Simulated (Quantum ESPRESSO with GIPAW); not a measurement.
# 127I and 63Cu NMR of CuI, calculated

Wanted: NMR shieldings for each site of CuI.

Main program and level: Quantum ESPRESSO with GIPAW 8.0dev (patched build); DFT, PBEsol, plane-wave PAW (pslibrary 1.0.0 recipes), scalar-relativistic, GIPAW; a patched development version of the program.

**1. Starting point**

It takes space group P4/nmm (No. 129, tetragonal). The conventional cell has a = 4.090 Å, b = 4.090 Å, c = 6.551 Å, α = 90.00°, β = 90.00°, γ = 90.00°. Nearest to I lie 4 Cu at 2.63 Å. Cu has 4 I at 2.63 Å and 4 Cu at 2.89 Å nearest. Farther neighbours and most contacts between anions are not listed.

The cell is a computed entry of the Materials Project; it need not be the form that is stable at ambient conditions.

This structure had its atoms relaxed beforehand (DFT, PBEsol, plane-wave PAW (pslibrary 1.0.0 recipes), Quantum ESPRESSO with GIPAW), starting from the database entry, since shieldings follow bond lengths closely.

**2. The SCF step**

First the ground state. The response equations take the occupied wavefunctions as exact, so conv_thr is set much tighter than for an energy. No empty states are asked for: the response is solved without them. The mesh has a spacing of 0.14 Å⁻¹ at most. The PAW files were made with ld1.x from the pslibrary 1.0.0 recipes, with GIPAW reconstruction switched on.

Contents of scf.in:

```
&control
  calculation = 'scf'
  prefix = 'x'
  outdir = './tmp/'
  pseudo_dir = './'
/
&system
  ibrav = 0
  nat = 4
  ntyp = 2
  ecutwfc = 55
  ecutrho = 330
  nbnd = 18
/
&electrons
  conv_thr = 1.0d-10
  mixing_beta = 0.7
  electron_maxstep = 100
/
ATOMIC_SPECIES
  I 126.904 I.pbesol-n-kjpaw_psl.1.0.0-gipaw.UPF
  Cu 63.546 Cu.pbesol-dn-kjpaw_psl.1.0.0-gipaw.UPF
CELL_PARAMETERS angstrom
  4.09019619 0.00000000 0.00000000
  0.00000000 4.09019619 0.00000000
  0.00000000 0.00000000 6.55145804
ATOMIC_POSITIONS crystal
  I 0.00000000 0.50000000 0.74689779
  I 0.50000000 0.00000000 0.25310221
  Cu 0.00000000 0.00000000 0.00000000
  Cu 0.50000000 0.50000000 0.00000000
K_POINTS automatic
  11 11 7 0 0 0
```

Command:

```bash
> mpirun -np 4 pw.x -nk 4 -in scf.in > scf.out
```

Log:

```text
[...]
as large as its charge; the limit is 4.5
     Functions over the limit replaced by smooth ones with the moment of the charge, as mend_augmentation asks: 1
     This moves results (see INPUT_PW). Waves and levels in the save fit builds from 8.0dev_s219 on
     using ibrav=0 with symmetry is DISCOURAGED, use correct ibrav instead

     bravais-lattice index     =            0
     lattice parameter (alat)  =       7.7294  a.u.
     unit-cell volume          =     739.6442 (a.u.)^3
     number of atoms/cell      =            4
     number of atomic types    =            2
     number of electrons       =        36.00
     number of Kohn-Sham states=           18
     kinetic-energy cutoff     =      55.0000  Ry
     charge density cutoff     =     330.0000  Ry
     scf convergence threshold =      1.0E-10
     mixing beta               =       0.7000
     number of iterations used =            8  plain     mixing
     Exchange-correlation= SLA-PW-PSX-PSC
                           (   1   4  10   8   0   0   0)
[...]
I                 7.00   126.90400     I ( 1.00)
     Cu               11.00    63.54600     Cu( 1.00)

     16 Sym. Ops., with inversion, found ( 8 have fractional translation)
[...]
number of k points=    84
[...]
Dense  grid:    74915 G-vectors     FFT dimensions: (  48,  48,  72)

     Smooth grid:    40723 G-vectors     FFT dimensions: (  40,  40,  60)

     Initial potential from superposition of free atoms

     starting charge      35.9994, renormalised to      36.0000
     Starting wfcs are   26 randomized atomic wfcs

     Self-consistent Calculation

     iteration #  1     ecut=    55.00 Ry     beta= 0.70
     Davidson diagonalization with overlap
     ethr =  1.00E-02,  avg # of iterations =  1.3

     Threshold (ethr) on eigenvalues was too large:
     Diagonalizing with lowered threshold

     Davidson diagonalization with overlap
     ethr =  2.10E-04,  avg # of iterations =  3.4

     total energy              =   -1166.67011800 Ry
     estimated scf accuracy    <       0.05974301 Ry

     iteration #  2     ecut=    55.00 Ry     beta= 0.70
     Davidson diagonalization with overlap
     ethr =  1.66E-04,  avg # of iterations =  5.4

     total energy              =   -1166.64571964 Ry
     estimated scf accuracy    <       0.41732031 Ry

     iteration #  3     ecut=    55.00 Ry     beta= 0.70
[...]
total energy              =   -1166.70382160 Ry
     estimated scf accuracy    <       0.00514575 Ry

[...]
total energy              =   -1166.70847752 Ry
[...]
iteration # 13     ecut=    55.00 Ry     beta= 0.70
     Davidson diagonalization with overlap
     ethr =  6.15E-12,  avg # of iterations =  2.0

     total energy              =   -1166.70847752 Ry
     estimated scf accuracy    <          1.1E-10 Ry

     iteration # 14     ecut=    55.00 Ry     beta= 0.70
     Davidson diagonalization with overlap
     ethr =  3.17E-13,  avg # of iterations =  5.5

     End of self-consistent calculation
     [one-electron energies left out]

!    total energy              =   -1166.70847752 Ry
     total all-electron energy =    -35068.586132 Ry
     estimated scf accuracy    <          4.0E-13 Ry

     The total energy is the sum of the following terms:
     one-electron contribution =    -192.54912001 Ry
     hartree contribution      =     132.04606478 Ry
     xc contribution           =    -119.80966196 Ry
     ewald contribution        =    -130.17152363 Ry
     one-center paw contrib.   =    -856.22423670 Ry

     convergence has been achieved in  14 iterations
[...]
JOB DONE.
```

Run time: 71 s. Hardware: 4 MPI ranks of Arm Neoverse V1, shared host; peak memory 0.75 GiB; 4.7 min of CPU time.

It converged in 14 cycles to an estimated accuracy of 4e-13 Ry, on 84 irreducible k-points.

**3. Magnetic response**

The job finds the current that a weak uniform field induces (applied as a long wave, q_gipaw) and the field that this current makes at each nucleus. On atoms with p or d valence electrons much of the paramagnetic part arises close to the nucleus, where the PAW partial waves rebuild the true states. pawproj makes the reconstruction use the PAW data sets' own projectors.

Contents of nmr.in:

```
&inputgipaw
  job = 'nmr'
  prefix = 'x'
  tmp_dir = './tmp/'
  restart_mode = 'from_scratch'
  verbosity = 'low'
  q_gipaw = 0.01
  spline_ps = .true.
  conv_threshold = 1.0d-11
  use_nmr_macroscopic_shape = .false.
  pawproj(1) = .true.
  pawproj(2) = .true.
/
```

Command:

```bash
> mpirun -np 4 gipaw.x -in nmr.in > nmr.out
```

Log:

```text
[banner, memory and clock lines left out]
[a note of our patched build left out]

     Parallelizing q-star over 1 images

     IMPORTANT: XC functional enforced from input :
     Exchange-correlation= PBESOL
                           (   1   4  10   8   0   0   0)
     Any further DFT definition will be discarded
     Please, verify this is what you really want

     In I.pbesol-n-kjpaw_psl.1.0.0-gipaw.UPF the largest augmentation function (projectors 1 and 4, L = 1) is 6.5 times
     as large as its charge; the limit is 4.5
     Functions over the limit replaced by smooth ones with the moment of the charge, as in the saved run: 1

[...]
alpha_pv=     28.0707 eV

     spline_ps is .false., expect some extrapolation errors

     q-space interpolation up to    66.00 Rydberg

     GIPAW job: nmr
     NMR macroscopic correction: no
[...]
Computing the magnetic susceptibility     isolve=0    ethr=  0.1000E-10
     Starting from scratch
     k-point #    1 of    84      pool #  1    cpu time:       1.2
[...]
End of magnetic susceptibility calculation

     f-sum rule (1st term):
           -25.4375          0.0000          0.0000
             0.0000        -25.4375          0.0000
             0.0000          0.0000        -25.4380

     f-sum rule (2nd term):
            -0.0381          0.0000          0.0000
             0.0000         -0.0381          0.0000
             0.0000          0.0000         -0.0359

     f-sum rule (should be   -25.4740):
           -25.4756          0.0000          0.0000
             0.0000        -25.4756          0.0000
             0.0000          0.0000        -25.4740

[... susceptibilities left out ...]
     Contributions to the NMR chemical shifts: -------------------------------

     Macroscopic shape contribution in ppm:                    0.00
             0.0000          0.0000          0.0000
             0.0000          0.0000          0.0000
             0.0000          0.0000          0.0000

     Core contribution in ppm:

     Atom  1  I   pos: (  0.000000  0.500000  1.196341)  core sigma:        5695.55
     Atom  2  I   pos: (  0.500000  0.000000  0.405406)  core sigma:        5695.55
     Atom  3  Cu  pos: (  0.000000  0.000000  0.000000)  core sigma:        2187.60
     Atom  4  Cu  pos: (  0.500000  0.500000  0.000000)  core sigma:        2187.60

     Bare contribution in ppm:

     Atom  1  I   pos: (  0.000000  0.500000  1.196341)  bare sigma:          50.00
[...]
Atom  2  I   pos: (  0.500000  0.000000  0.405406)  bare sigma:          50.00
[...]
Atom  3  Cu  pos: (  0.000000  0.000000  0.000000)  bare sigma:          -9.78
[...]
Atom  4  Cu  pos: (  0.500000  0.500000  0.000000)  bare sigma:          -9.78
[...]
Diamagnetic contribution in ppm:

     Atom  1  I   pos: (  0.000000  0.500000  1.196341)  dia sigma:          -1.86
[...]
Atom  2  I   pos: (  0.500000  0.000000  0.405406)  dia sigma:          -1.86
[...]
Atom  3  Cu  pos: (  0.000000  0.000000  0.000000)  dia sigma:         188.48
[...]
Atom  4  Cu  pos: (  0.500000  0.500000  0.000000)  dia sigma:         188.48
[...]
Paramagnetic contribution in ppm:

     Atom  1  I   pos: (  0.000000  0.500000  1.196341)  para sigma:       -1665.39
[...]
Atom  2  I   pos: (  0.500000  0.000000  0.405406)  para sigma:       -1665.39
[...]
Atom  3  Cu  pos: (  0.000000  0.000000  0.000000)  para sigma:         251.64
[...]
Atom  4  Cu  pos: (  0.500000  0.500000  0.000000)  para sigma:         251.64
[...]
Paramagnetic US occ-occ contribution in ppm:

     Atom  1  I   pos: (  0.000000  0.500000  1.196341)  para_oo sigma:          22.07
[...]
Atom  2  I   pos: (  0.500000  0.000000  0.405406)  para_oo sigma:          22.07
[...]
Atom  3  Cu  pos: (  0.000000  0.000000  0.000000)  para_oo sigma:           2.25
[...]
Atom  4  Cu  pos: (  0.500000  0.500000  0.000000)  para_oo sigma:           2.25
[...]
Paramagnetic US L_R Q_R contribution in ppm:

     Atom  1  I   pos: (  0.000000  0.500000  1.196341)  para_lq sigma:         948.70
[...]
Atom  2  I   pos: (  0.500000  0.000000  0.405406)  para_lq sigma:         948.70
[...]
Atom  3  Cu  pos: (  0.000000  0.000000  0.000000)  para_lq sigma:       -2713.82
[...]
Atom  4  Cu  pos: (  0.500000  0.500000  0.000000)  para_lq sigma:       -2713.82
[...]
Total NMR chemical shifts in ppm: ---------------------------------------
     (adopting the Simpson convention for anisotropy and asymmetry)-----------

     Atom  1  I   pos: (  0.000000  0.500000  1.196341)  Total sigma:        5049.07
          5041.5426          0.0000          0.0000
            -0.0000       5041.5426         -0.0000
            -0.0000         -0.0000       5064.1108

     I       1    anisotropy:     22.57    eta:    0.0000
[...]
Atom  2  I   pos: (  0.500000  0.000000  0.405406)  Total sigma:        5049.07
[... its tensor is left out ...]
     Atom  3  Cu  pos: (  0.000000  0.000000  0.000000)  Total sigma:         -93.63
           -29.9259          0.0000          0.0000
            -0.0000        -29.9259          0.0000
            -0.0000          0.0000       -221.0295

     Cu      3    anisotropy:   -191.10    eta:    0.0000
[...]
Atom  4  Cu  pos: (  0.500000  0.500000  0.000000)  Total sigma:         -93.63
[... its tensor is left out ...]
```

Run time: 16 min. Hardware: 4 MPI ranks; peak memory 0.41 GiB.

The f-sum rule is met to 0.0016 of 25.5 (0.006 %). Converged shieldings require that this miss be small, but a small miss does not prove them. This build smooths some augmentation functions of the files as it reads them, which, it says, moves results; by how much was not measured here.

From the symmetric part of each tensor, with principal values σ11 ≤ σ22 ≤ σ33: σ_iso is their mean, the span is σ33 − σ11 and the skew 3(σ_iso − σ22)/span. (gipaw.x prints an anisotropy in another convention.)

```csv
site,atom no.,atoms in cell,σ_iso (ppm),span (ppm),skew
I,1,2,5049,23,1.00
Cu,3,2,-94,191,-1.00
```

The macroscopic shape term is switched off. For a spherical sample the valence susceptibility of this run would add about 9 ppm to every site, a rough estimate, since the susceptibility converges slowly and lacks part of the PAW terms. Differences within the crystal don't depend on it, but shieldings of different compounds can't be compared to better than a few ppm without it.

An axis of order three or more runs through I and Cu, so two principal values coincide and the skew is ±1. In this run the largest span is that of Cu (site symmetry -4m2), with principal values -221, -30 and -30 ppm.

127I and 63Cu also have a quadrupolar coupling here. It is not given: on PAW files the efg job of this gipaw.x leaves out the augmentation charge of neighbouring atoms and can miss by tens of per cent.

**4. From shieldings to shifts**

Covalently bonded atoms count as neighbours within 1.18 times the sum of their radii. Otherwise a cation's neighbours lie within 1.2 times its shortest bond (1.3 for large cations, each anion's radius taken off where they differ), and an anion's are the cations that count it.

```csv
site,atom no.,atoms in cell,surroundings,bonds (Å),σ_iso (ppm)
I,1,2,bound to Cu4,2.633,5049
Cu,3,2,CuI4,2.633,-94
```

**5. What came out**

```yaml
127i_shielding_without_shape_term: 5049 ppm
63cu_shielding_without_shape_term: -94 ppm
```

127I has one site (bound to Cu4), with isotropic shielding 5049 ppm (shape term left out). A shift needs a reference, δ = σ_ref − σ, fixed on measured compounds; for 127I of this kind at this level too few were at hand, or they scattered too widely about a line, so none is given. No sound run at another cutoff or mesh is at hand, so convergence rests on the f-sum rule and on experience with these files. Spin-orbit coupling is missing, which matters for I. The scalar-relativistic files are used with non-relativistic response operators, which weighs most on the heavy atoms' own shieldings. This build of gipaw.x prints that it is not audited and that its numbers are no references by themselves. It also reports spline_ps as false although the input sets it; why was not traced.

[Banner, clock, file and message-heading lines were taken out of the pw.x and gipaw.x logs.]

[Logs are printed without paths, hosts, clocks, repeated set-up lines and the standing remarks that a program may print on its own settings, such as how far it seeks lower states.]

[Hosts, paths, dates, database ids (printed as entryN), source tags and the programs' standing remarks are cut or masked in the printed files.]

[Where no reference line passes its bar on scatter, no shift is given, so a measured shift of this compound may stand uncompared.]
